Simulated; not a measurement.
# KThCuS3 (Cmcm): from the cell to its phonons, part 2 of 2

Task: relax KThCuS3 (Cmcm), then find its harmonic phonons.

DFT PBEsol, scalar-relativistic, plane waves, PAW.

So far. Step 3 (Relaxing to small forces for the phonons): The largest force component left is 0.81 meV/Å. The volume is held at 24.82 Å³/atom, so a pressure of -0.63 GPa remains at this level.

### 4. Zone-centre response

The zone centre comes first: it holds the modes that light can see, as far as symmetry allows. The response to a homogeneous field gives the Born charges and the dielectric tensor.

File input.yaml:

```yaml
crystal:
  lattice:
    - [2.0222106056, -7.0215651586, 0.0]
    - [2.0222106056, 7.0215651586, 0.0]
    - [0.0, 0.0, 10.4885679596]
  atoms:
    - { symbol: K, position: [0.2546670855, 0.7453329145, 0.75] }
    - { symbol: K, position: [0.7453329145, 0.2546670855, 0.25] }
    - { symbol: Th, position: [0.0, 0.0, 0.5] }
    - { symbol: Th, position: [0.0, 0.0, 0.0] }
    - { symbol: Cu, position: [0.4722425519, 0.5277574481, 0.25] }
    - { symbol: Cu, position: [0.5277574481, 0.4722425519, 0.75] }
    - { symbol: S, position: [0.0651406671, 0.9348593329, 0.25] }
    - { symbol: S, position: [0.9348593329, 0.0651406671, 0.75] }
    - { symbol: S, position: [0.3769495091, 0.6230504909, 0.4280964156] }
    - { symbol: S, position: [0.6230504909, 0.3769495091, 0.9280964156] }
    - { symbol: S, position: [0.6230504909, 0.3769495091, 0.5719035844] }
    - { symbol: S, position: [0.3769495091, 0.6230504909, 0.0719035844] }
kpoints:
  mp_grid: { grid: [8, 8, 4] }
hamiltonian:
  xc: pbesol
scf:
  occupations: { method: fixed }
output:
  eigenvalues: true
phonons:
  method: dfpt
  dielectric: true
  rigid_motions: translations
```

On the command line:

```console
dft run input.yaml --threads 16 --pin off --max-ram 61440MiB --backend cuda --events-out ev --progress --plain --runs-dir out
```

Numbers of over 12 decimals in the logs are rounded to 6 here.

The log of the run:

```text
[...]
Crystal: 12 atoms, lattice volume = 297.856 Å³
Basis set: ecut = 420 eV, 5831 PW (Γ), exchange–correlation on 100×100×144 points (8 copies of the dense FFT grid, shifted against one another)
Bands: 70, of which v1, the nominal top of the filled ones, is band 58 counted from 1 (57 counted from 0)
Symmetry: 8 space group operations
k-points: 132 of 256 (irreducible under 1 space group operation, time reversal used)
[...]
SCF iter   1: F=—  HF=-47649.079760 eV  |F-HF|=—  |Δ(HF+E_count)|=         —  Δρ=8.04e-3  dr2=1.82e-1  ethr=1.77e-3  ⟨swp⟩=5.4  Hψ=30985  notcnv=0  defer=1153
[...]
SCF iter   2: F=—  HF=-47649.076766 eV  |F-HF|=—  |Δ(HF+E_count)|=   2.99e-3  Δρ=8.39e-3  dr2=1.52e-1  ethr=1.57e-4  ⟨swp⟩=3.0  Hψ=22299  notcnv=0  defer=1318
[...]
SCF iter  13: F=-47649.046730 eV  HF=-47649.046730 eV  |F-HF|=2.18e-11  |Δ(HF+E_count)|=  1.46e-11  Δρ=7.95e-8  dr2=1.73e-11  ethr=1.00e-12  ⟨swp⟩=14.6  Hψ=56268  notcnv=0
SCF 1 converged in 13 iterations: F = -47649.046730 eV  dr2 = 1.73e-11
[...]
NSCF: frozen V_eff on 1 k-points
[...]
NSCF: frozen V_eff on 63 k-points, pencils in batches of 32, up to order 280
[...]
DFPT response loops at q = (0, 0, 0) (fractional): preconditioner auto → Resta (q_TF=auto, 2.331 Å⁻¹)  ε∞=5.6 (no band partly filled); β = 1.00, the filter's whole step (`scf.mixing.beta` (0.50) is not read by the response loops at its default; to damp them type it under 1.00, their step now; it binds the ground state too); Anderson in place of MSR1; while a model of the screening serves, it and β = 1 on shorter waves in the place of filter and β
[...]
SCF 1 converged in 6 iterations: F = -47648.852348 eV  dr2 = 1.32e-8
[...]
SCF converged after 13 iterations
[...]
89.02      1             0.0000
        109.91      1             0.0000
        113.21      1             5.0082
        113.77      1             4.1564
        114.53      1             0.0000
        123.16      1             0.0013
        185.46      1             0.0000
        188.01      1            19.0749
        207.53      1             0.0000
        216.18      1            18.8423
        216.37      1             0.0000
        219.97      1            14.2936
        226.99      1             0.0000
        228.31      1             0.0000
        232.41      1             1.3380
        234.01      1             0.0000
        245.68      1             0.0000
        253.23      1             0.5146
        257.54      1             5.9963
        270.08      1             5.8563
        272.95      1             0.0000
        278.99      1            11.5606
        281.83      1             0.0000
        329.03      1             0.0000
  optical modes at Γ + LO–TO along q̂ = [1.0000, 0.0000, 0.0000]:
      ω (cm⁻¹)  modes    IR ((D/Å)²/amu)
         45.44      1             0.0614
         56.72      1             0.0000
         70.22      1             0.0000
         73.23      1             1.8210
         73.57      1             0.0000
         74.03      1             0.0000
         84.00      1             0.0062
         87.26      1             0.3877
         89.02      1             0.0000
         89.96      1             0.0748
        109.91      1             0.0000
        113.21      1             5.0082
        113.77      1             4.1564
        114.53      1             0.0000
        123.16      1             0.0013
        185.46      1             0.0000
[...]
optical modes at Γ + LO–TO along q̂ = [0.0000, 1.0000, 0.0000]:
      ω (cm⁻¹)  modes    IR ((D/Å)²/amu)
[...]
optical modes at Γ + LO–TO along q̂ = [0.0000, 0.0000, 1.0000]:
      ω (cm⁻¹)  modes    IR ((D/Å)²/amu)
[...]
228.31      1             0.0000
        232.41      1             1.3380
        234.01      1             0.0000
        236.71      1             2.5166
        245.68      1             0.0000
        253.23      1             0.5146
        264.65      1             1.2574
        270.08      1             5.8563
        272.95      1             0.0000
        281.83      1             0.0000
        323.83      1            32.9399
        329.03      1             0.0000
```

Elapsed: 45 s, on 1 × NVIDIA GB200 with 16 threads of Arm Neoverse V2, shared host; peak memory 12 GiB; 6.3 min of CPU time.

Numbers from this step:

| Quantity | Value |
| --- | --- |
| sum-rule residual before enforcement | 8.21e-5 eV/Å² |
| miss of the charge sum rule | 0.01884 e |
| estimated error of the dielectric tensor | 0.02898 |
| estimated error of the Born charges | 0.03695 e |
| point group | mmm |
| highest optical mode at the zone centre (no LO-TO term) | 329.0 cm⁻¹ |
| lowest optical zone-centre mode | 45.44 cm⁻¹ |
| mean high-frequency dielectric constant | 5.663 |
| largest Born charge (third of the trace) | 4.678 e |
| mean static dielectric constant | 12.29 |
| top of the zone-centre spectrum with the field | 329.0 cm⁻¹ |

Without the LO-TO term. Patterns of degenerate modes are one choice out of their space. The 30 lowest of 36 modes. Modes at Γ, with each element's share of the kinetic energy:

| mode | frequency (cm⁻¹) | symmetry | K % | Th % | Cu % | S % |
| --- | --- | --- | --- | --- | --- | --- |
| 1 | 0.0 | acoustic | 9 | 54 | 15 | 22 |
| 2 | 0.0 | acoustic | 9 | 54 | 15 | 22 |
| 3 | 0.0 | acoustic | 9 | 54 | 15 | 22 |
| 4 | 45.4 | B1u | 19 | 66 | 0 | 15 |
| 5 | 56.7 | Au | 0 | 85 | 0 | 15 |
| 6 | 70.2 | Ag | 12 | 0 | 62 | 26 |
| 7 | 73.2 | B1u | 72 | 19 | 3 | 6 |
| 8 | 73.6 | B3g | 93 | 0 | 3 | 4 |
| 9 | 74.0 | B1g | 32 | 0 | 59 | 9 |
| 10 | 83.9 | B3u | 10 | 26 | 60 | 5 |
| 11 | 87.3 | B2u | 1 | 26 | 54 | 20 |
| 12 | 88.9 | B3u | 79 | 2 | 19 | 0 |
| 13 | 89.0 | B1g | 66 | 0 | 33 | 0 |
| 14 | 109.9 | Ag | 88 | 0 | 9 | 3 |
| 15 | 113.2 | B1u | 0 | 31 | 46 | 22 |
| 16 | 113.8 | B2u | 89 | 7 | 0 | 3 |
| 17 | 114.5 | B3g | 6 | 0 | 68 | 26 |
| 18 | 123.2 | B2u | 1 | 83 | 10 | 6 |
| 19 | 185.5 | B1g | 2 | 0 | 7 | 91 |
| 20 | 188.0 | B3u | 2 | 9 | 6 | 82 |
| 21 | 207.5 | Au | 0 | 15 | 0 | 85 |
| 22 | 216.2 | B3u | 0 | 9 | 0 | 90 |
| 23 | 216.4 | Ag | 0 | 0 | 24 | 76 |
| 24 | 220.0 | B1u | 0 | 13 | 19 | 68 |
| 25 | 227.0 | B3g | 1 | 0 | 14 | 85 |
| 26 | 228.3 | B2g | 0 | 0 | 0 | 100 |
| 27 | 232.4 | B2u | 0 | 9 | 9 | 82 |
| 28 | 234.0 | B1g | 0 | 0 | 0 | 100 |
| 29 | 245.7 | Ag | 0 | 0 | 1 | 98 |
| 30 | 253.2 | B2u | 0 | 9 | 6 | 85 |

Displacements in mode 4 (45.4 cm⁻¹), the largest set to 1:
```
K1   0.00  0.00  1.00
K2   0.00  0.00  1.00
Th3  0.00 -0.75 -0.16
Th4  0.00  0.75 -0.16
Cu5  0.00  0.00 -0.08
Cu6  0.00  0.00 -0.08
S7   0.00  0.00 -0.39
S8   0.00  0.00 -0.39
S9   0.00 -0.58  0.26
S10  0.00  0.58  0.26
S11  0.00 -0.58  0.26
S12  0.00  0.58  0.26
```

Displacements in mode 7 (73.2 cm⁻¹), the largest set to 1:
```
K1   0.00  0.00  1.00
K2   0.00  0.00  1.00
Th3  0.00  0.20 -0.07
Th4  0.00 -0.20 -0.07
Cu5  0.00  0.00 -0.15
Cu6  0.00  0.00 -0.15
S7   0.00  0.00 -0.01
S8   0.00  0.00 -0.01
S9   0.00  0.12 -0.19
S10  0.00 -0.12 -0.19
S11  0.00  0.12 -0.19
S12  0.00 -0.12 -0.19
```

Optical modes at the zone centre, without and with the macroscopic field of the longitudinal modes; each column is sorted by frequency, so a row need not hold one and the same mode. Modes with and without the field, by row:

| rank among optical modes | no field (cm⁻¹) | q along (1, 0, 0) (cm⁻¹) | q along (0, 1, 0) (cm⁻¹) | q along (0, 0, 1) (cm⁻¹) |
| --- | --- | --- | --- | --- |
| 1 | 45.4 | 45.4 | 45.4 | 45.7 |
| 2 | 56.7 | 56.7 | 56.7 | 56.7 |
| 3 | 70.2 | 70.2 | 70.2 | 70.2 |
| 4 | 73.2 | 73.2 | 73.2 | 73.6 |
| 5 | 73.6 | 73.6 | 73.6 | 74 |
| 6 | 74 | 74 | 74 | 78.6 |
| 7 | 83.9 | 84 | 83.9 | 83.9 |
| 8 | 87.3 | 87.3 | 88.7 | 87.3 |
| 9 | 88.9 | 89 | 88.9 | 88.9 |
| 10 | 89 | 90 | 89 | 89 |
| 11 | 109.9 | 109.9 | 109.9 | 109.9 |
| 12 | 113.2 | 113.2 | 113.2 | 113.8 |
| 13 | 113.8 | 113.8 | 114.5 | 114.5 |
| 14 | 114.5 | 114.5 | 123.2 | 123.2 |
| 15 | 123.2 | 123.2 | 137.8 | 127.2 |
| 16 | 185.5 | 185.5 | 185.5 | 185.5 |
| 17 | 188 | 200.8 | 188 | 188 |
| 18 | 207.5 | 207.5 | 207.5 | 207.5 |
| 19 | 216.2 | 216.4 | 216.2 | 216.2 |
| 20 | 216.4 | 220 | 216.4 | 216.4 |
| 21 | 220 | 227 | 220 | 227 |
| 22 | 227 | 228.3 | 227 | 228.3 |
| 23 | 228.3 | 232.4 | 228.3 | 232.4 |
| 24 | 232.4 | 234 | 234 | 234 |
| 25 | 234 | 245.7 | 235.8 | 236.7 |
| 26 | 245.7 | 253.2 | 245.7 | 245.7 |
| 27 | 253.2 | 257.5 | 254.2 | 253.2 |
| 28 | 257.5 | 270.1 | 257.5 | 264.6 |
| 29 | 270.1 | 272.9 | 272.9 | 270.1 |
| 30 | 272.9 | 279 | 279 | 272.9 |
| 31 | 279 | 281.8 | 281.8 | 281.8 |
| 32 | 281.8 | 290.1 | 293.9 | 323.8 |
| 33 | 329 | 329 | 329 | 329 |

Born charge (rows field, columns displacement) (e), principal values of the symmetric part by kind of site:

| atom | atoms with these values | low | middle | high | mean |
| --- | --- | --- | --- | --- | --- |
| K1 | 2 | 1.13 | 1.15 | 1.78 | 1.36 |
| Th3 | 2 | 1.88 | 6.00 | 6.16 | 4.68 |
| Cu5 | 2 | -0.11 | 0.23 | 0.42 | 0.18 |
| S7 | 2 | -3.82 | -1.51 | -0.96 | -2.10 |
| S9 | 4 | -3.02 | -1.91 | -1.24 | -2.06 |

In full for S9:

```
-3.02  0.00  0.00
 0.00 -1.48  0.18
 0.00  0.46 -1.68
```

High-frequency dielectric tensor:

```
6.44 0.00 0.00
0.00 4.03 0.00
0.00 0.00 6.51
```

Static dielectric tensor (ions relaxed, fixed cell):

```
13.60  0.00  0.00
 0.00  7.50  0.00
 0.00  0.00 15.78
```

Transverse modes. Infrared lines, with heights relative to the strongest:

| position (cm⁻¹) | lines merged | relative intensity |
| --- | --- | --- |
| 45 | 1 | 0.3 |
| 57 | 1 | 0.0 |
| 70 | 1 | 0.0 |
| 73 | 1 | 10 |
| 74 | 2 | 0.0 |
| 84 | 1 | 0.3 |
| 87 | 1 | 2.0 |
| 89 | 2 | 2.0 |
| 110 | 1 | 0.0 |
| 113 | 1 | 26 |
| 114 | 2 | 22 |
| 123 | 1 | 0.0 |
| 186 | 1 | 0.0 |
| 188 | 1 | 100 |
| 208 | 1 | 0.0 |
| 216 | 2 | 99 |
| 220 | 1 | 75 |
| 227 | 1 | 0.0 |
| 228 | 1 | 0.0 |
| 232 | 1 | 7.0 |
| 234 | 1 | 0.0 |
| 246 | 1 | 0.0 |
| 253 | 1 | 2.7 |
| 258 | 1 | 31 |
| 270 | 1 | 31 |
| 273 | 1 | 0.0 |
| 279 | 1 | 61 |
| 282 | 1 | 0.0 |
| 329 | 1 | 0.0 |

Before it was imposed, the acoustic sum rule was missed by 8.2e-5 eV/Å² and the charge sum rule by 0.019 e. Small misses are needed for a sound result but don't prove that mesh and cutoff are converged. The lowest optical mode is real, 45.4 cm⁻¹.

### 5. Phonons on a q mesh

The mesh has a single point along some directions, so zone-edge points there are not solved. Linear response on a 4×4×1 q mesh gives force constants as far as a supercell of that size would, and the tensors from the zone-centre run are typed in so that the long-range dipole term is interpolated apart.

input.yaml, the sections that differ from step 4:

```yaml
phonons:
  method: dfpt
  qmesh: [4, 4, 1]
  temperatures: { t_max: 400, t_step: 50 }
  qpath:
    path:
      - [[0.0, 0.0, 0.0], [0.270736, 0.270736, 0.0], [0.0, 0.5, 0.0], [0.0, 0.5, 0.5], [0.270736, 0.270736, 0.5], [0.0, 0.0, 0.5], [0.0, 0.0, 0.0], [-0.5, 0.5, 0.0], [-0.270736, 0.729264, 0.0], [-0.270736, 0.729264, 0.5], [-0.5, 0.5, 0.5], [-0.5, 0.5, 0.0]]
      - [[0.0, 0.0, 0.5], [-0.5, 0.5, 0.5]]
    npoints: 10
  non_analytic_term:
    high_frequency_dielectric_tensor: [[6.4436, 0.0, 0.0], [0.0, 4.0303, 0.0], [0.0, 0.0, 6.5136]]
    born_effective_charges:
      - { species: K, tensor: [[1.1313, 0.0, 0.0], [0.0, 1.7796, 0.0], [0.0, 0.0, 1.1541]] }
      - { species: K, tensor: [[1.1313, 0.0, 0.0], [0.0, 1.7796, 0.0], [0.0, 0.0, 1.1541]] }
      - { species: Th, tensor: [[5.9984, 0.0, 0.0], [0.0, 1.9106, -0.3816], [0.0, -0.3748, 6.124]] }
      - { species: Th, tensor: [[5.9984, 0.0, 0.0], [0.0, 1.9106, 0.3816], [0.0, 0.3748, 6.124]] }
      - { species: Cu, tensor: [[0.4241, 0.0, 0.0], [0.0, 0.229, 0.0], [0.0, 0.0, -0.1086]] }
      - { species: Cu, tensor: [[0.4241, 0.0, 0.0], [0.0, 0.229, 0.0], [0.0, 0.0, -0.1086]] }
      - { species: S, tensor: [[-1.5121, 0.0, 0.0], [0.0, -0.9582, 0.0], [0.0, 0.0, -3.8185]] }
      - { species: S, tensor: [[-1.5121, 0.0, 0.0], [0.0, -0.9582, 0.0], [0.0, 0.0, -3.8185]] }
      - { species: S, tensor: [[-3.0208, 0.0, 0.0], [0.0, -1.4805, 0.1801], [0.0, 0.4598, -1.6755]] }
      - { species: S, tensor: [[-3.0208, 0.0, 0.0], [0.0, -1.4805, -0.1801], [0.0, -0.4598, -1.6755]] }
      - { species: S, tensor: [[-3.0208, 0.0, 0.0], [0.0, -1.4805, 0.1801], [0.0, 0.4598, -1.6755]] }
      - { species: S, tensor: [[-3.0208, 0.0, 0.0], [0.0, -1.4805, -0.1801], [0.0, -0.4598, -1.6755]] }
    source: "zone-centre run at this cell"
# crystal, kpoints, hamiltonian, scf, output: as in step 4
```

The log of the run:

```text
Warning: phonons: the dynamical matrix that this run interpolates holds no multipole term above the dipole-dipole one, and a site of this crystal is no centre of inversion, so its interpolated transverse optical and acoustic branches and sound speeds can stay off near Gamma, and the density of states and the thermodynamics with them. What a run solves at a wave vector of phonons.qpoints, Gamma apart, where the deck admits one, is free of this, and under fd what a larger phonons.supercell samples
[...]
Crystal: 12 atoms, lattice volume = 297.856 Å³
Basis set: ecut = 420 eV, 5831 PW (Γ), exchange–correlation on 100×100×144 points (8 copies of the dense FFT grid, shifted against one another)
Bands: 70, of which v1, the nominal top of the filled ones, is band 58 counted from 1 (57 counted from 0)
Symmetry: 8 space group operations
k-points: 63 of 256
[...]
SCF iter   1: F=—  HF=-47649.079795 eV  |F-HF|=—  |Δ(HF+E_count)|=         —  Δρ=8.04e-3  dr2=1.82e-1  ethr=1.77e-3  ⟨swp⟩=5.4  Hψ=14715  notcnv=0  defer=548
[...]
SCF iter   5: F=—  HF=-47649.046643 eV  |F-HF|=—  |Δ(HF+E_count)|=   1.98e-4  Δρ=1.68e-4  dr2=1.11e-4  ethr=1.34e-6  ⟨swp⟩=2.1  Hψ=5882  notcnv=0  defer=627
[...]
SCF 1 converged in 14 iterations: F = -47649.046730 eV  dr2 = 6.79e-13
[...]
SCF converged after 14 iterations
[...]
--- Phonons (Γ-DFPT): 15 representative perturbations + reference (Σ response iterations 109) ---
  ASR residual: 5.492e-5 → 0.000e0 eV/Å²; symmetrization residual: 9.271e-10 eV/Å²
  ASR residual per site (eV/Å²): 3.31e-6 3.31e-6 1.71e-5 1.71e-5 1.21e-5 1.21e-5 5.49e-5 5.49e-5 3.62e-5 3.62e-5 3.62e-5 3.62e-5
  Γ frequencies (cm⁻¹): 0.00 0.00 0.00 45.44 56.72 70.23 73.23 73.57 74.03 83.89 87.26 88.90 89.02 109.91 113.21 113.77 114.53 123.16 185.46 188.01 207.53 216.18 216.37 219.97 226.99 228.31 232.41 234.01 245.69 253.23 257.54 270.08 272.95 278.99 281.83 329.03
--- Phonons (arbitrary-q DFPT): 7 irreducible q on the 4×4×1 mesh ---
  q = [0.0000, 0.0000, 0.0000] (star 1, of the zone-centre solve; hermiticity 1.39e-10, symmetrization 5.42e-14): -0.00 -0.00 -0.00 45.44 56.72 70.23 73.23 73.57 74.03 83.89 87.26 88.90 89.02 109.91 113.21 113.77 114.53 123.16 185.46 188.01 207.53 216.18 216.37 219.97 226.99 228.31 232.41 234.01 245.69 253.23 257.54 270.08 272.95 278.99 281.83 329.03
  q = [0.0000, 0.2500, 0.0000] (star 4, 15 solved perturbations in 3072 linear systems a pass and spin channel, the states on 192 of 256 k-point pairs; hermiticity 1.27e-10, symmetrization 5.92e-14): 36.95 45.77 49.53 61.39 70.09 74.76 79.05 80.94 88.73 95.32 97.70 100.72 104.72 107.09 108.67 110.83 112.16 125.76 199.85 207.98 217.01 217.01 218.08 219.05 225.37 237.70 243.46 244.98 245.02 258.10 264.13 269.77 275.33 275.35 292.93 327.67
[...]
sum rule: each row above includes the acoustic sum rule's correction from the zone centre's row sums; it moved no ω² by more than (0.68 cm⁻¹)²
  mesh force constants: q→R imaginary residual 1.95e-18; ASR residual 5.492e-5 → 0.000e0 eV/Å²; symmetrization residual 1.776e-15 eV/Å²
  interpolated dispersion: 123 rows × 36 modes
  density of states and harmonic sums: on the 16×16×6 q-mesh, interpolated from the force constants of a 4×4×1 supercell (with the dipole–dipole term of supplied tensors)
  largest difference from the sums on the solved wave vectors: F 2.45e-2 eV, S 9.32e-5 and C_V 3.13e-5 eV/K
  zero-point energy: 0.370090 eV/cell   skipped modes (ω ≤ 0): 8, of them read as no rigid motion or as one in doubt: 5 (5.859e-3 modes/cell left out, lowest -10.42 cm⁻¹)   left out of the sums: 2.17e-4 of the cell's modes: C_V's classical limit lies that fraction below 3 k_B per atom; for a crystal, a wire or a layer, F and S can be off by more, and a phonons.interpolated_qmesh denser along its periods is the remedy for the sampling
```

Elapsed: 60 s, on 1 × NVIDIA GB200 with 16 threads; peak memory 9.9 GiB; 4.5 min of CPU time.

Numbers from this step:

```
sum-rule residual before enforcement                          : 5.49e-5 eV/Å²
lowest mode on the q mesh (acoustic modes at Γ apart)         : -10.42 cm⁻¹
highest frequency at a solved wavevector (no LO-TO term at Γ) : 329.0 cm⁻¹
```

Frequencies (cm⁻¹) solved at each irreducible wavevector; negative means imaginary. Frequencies by wavevector, by row:

| q in reciprocal lattice units | star | mode 1 | mode 2 | mode 3 | mode 4 | mode 34 | mode 35 | mode 36 |
| --- | --- | --- | --- | --- | --- | --- | --- | --- |
| 0 0 0 | 1 | 0 | 0 | 0 | 45.4 | 279 | 281.8 | 329 |
| 0 0.25 0 | 4 | 37 | 45.8 | 49.5 | 61.4 | 275.4 | 292.9 | 327.7 |
| 0 -0.5 0 | 2 | 55 | 55.5 | 59.8 | 60 | 268 | 292.4 | 326.6 |
| 0.25 0.25 0 | 2 | 55.1 | 55.6 | 59.5 | 60.2 | 267.7 | 292.5 | 326.6 |
| 0.25 -0.5 0 | 4 | 37.1 | 41 | 46.9 | 60.5 | 277.5 | 287.2 | 327.1 |
| 0.25 -0.25 0 | 2 | -2.3 | 19.1 | 27.7 | 37.2 | 283 | 292.1 | 328.4 |
| -0.5 -0.5 0 | 1 | -10.4 | 27.8 | 30.9 | 40.5 | 284.7 | 289.9 | 327.6 |

Symmetry leaves 7 wavevectors to solve. The lowest mode among them, the acoustic zeros apart, lies at q = (-0.5, -0.5, 0) and is imaginary, 10.4i cm⁻¹, so the energy falls along it.

### 6. Outcome

```yaml
space_group_after_relaxation_within_0p01_a: Cmcm
volume_per_atom: 24.8 Å³
gap_on_the_k_mesh: 1.92 eV
highest_optical_mode_at_the_zone_centre_no_lo_to_term: 329 cm⁻¹
top_of_the_zone_centre_spectrum_with_the_field: 329 cm⁻¹
lowest_optical_zone_centre_mode: 45.4 cm⁻¹
mean_high_frequency_dielectric_constant: 5.66
mean_static_dielectric_constant: 12.3
largest_born_charge_third_of_the_trace: 4.68 e
lowest_mode_on_the_q_mesh_acoustic_modes_at_gamma_apart: -10.4 cm⁻¹
imaginary_modes_on_the_4x4x1_q_mesh: yes
```

In words: Modes are clearly imaginary (beyond 10i cm⁻¹) at 1 of the 7 irreducible wavevectors, most at q = (-0.5, -0.5, 0) (10.4i cm⁻¹), so this structure is not a minimum of the energy. Without the field, the optical modes at Γ span 45 to 329 cm⁻¹. The macroscopic field leaves the top of the zone-centre spectrum where it is. Lattice motion raises the mean dielectric constant from 5.663 to 12.29. The strongest infrared line is at 188 cm⁻¹. The q mesh is too sparse to interpolate, so only the solved wavevectors are given. The volume was held at that of the database entry and not relaxed, so the modes belong to a cell under -0.63 GPa at this level. The program warns that the interpolation holds no quadrupole term, so branches close to Γ can be off in this crystal. Spin-orbit coupling is left out, which can matter for the heavy elements here. These are harmonic frequencies at zero temperature: anharmonic shifts, linewidths and thermal expansion are left out.

[Logs are printed without paths, hosts, clocks, repeated set-up lines and the standing remarks that a program may print on its own settings, such as how far it seeks lower states.]

[Hosts, paths, dates, database ids (printed as entryN), source tags and the programs' standing remarks are cut or masked in the printed files.]
